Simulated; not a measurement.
# Direct or indirect: Cu3N (Pm-3m)

```
Cu N
1.0
     3.80700    0.00000    0.00000
     0.00000    3.80700    0.00000
     0.00000    0.00000    3.80700
Cu N
3 1
Direct
  0.00000 0.00000 0.50000
  0.00000 0.50000 0.00000
  0.50000 0.00000 0.00000
  0.00000 0.00000 0.00000
```

Method: PBE, independent particles, without spin-orbit coupling, line width 0.2 eV (Gaussian). The band structure gives a fundamental gap of 0.17 eV. The spectrum of vertical transitions near the edge:

| E (eV) | Im ε, E ∥ xyz |
| --- | --- |
| 0.00 | 0.00 |
| 0.12 | 0.00 |
| 0.24 | 0.00 |
| 0.36 | 0.01 |
| 0.48 | 0.13 |
| 0.60 | 0.65 |
| 0.72 | 2.04 |
| 0.84 | 3.98 |
| 0.96 | 5.71 |
| 1.08 | 7.56 |
| 1.20 | 10.68 |
| 1.32 | 14.51 |
| 1.44 | 16.45 |
| 1.56 | 15.83 |
| 1.68 | 14.17 |
| 1.80 | 12.57 |
| 1.92 | 11.26 |

Problem. Is the gap direct or indirect, and about where do vertical transitions set in?

Solution. Indirect, by the band path, whose least direct gap is 0.70 eV. The curves fit this: they stay near zero above 0.17 eV and rise only from about 0.7 eV, though a forbidden direct transition would look alike. Lines are broadened by 0.2 eV, which spreads the edge, and phonons, which would give weak absorption from the fundamental gap up, are left out.

Run times and hardware (PBE, Cu3N, 4 atoms, k-mesh 6×6×6, cutoff 420 eV), all on 4 threads of Intel Xeon Platinum 8488C (Sapphire Rapids), shared host:

| run | dense mesh | wall time |
| --- | --- | --- |
| SCF and bands | – | 1.6 s |
| SCF and optical response | 8×8×8 | 20 s |

[Logs are printed without paths, hosts, clocks, repeated set-up lines and the standing remarks that a program may print on its own settings, such as how far it seeks lower states.]
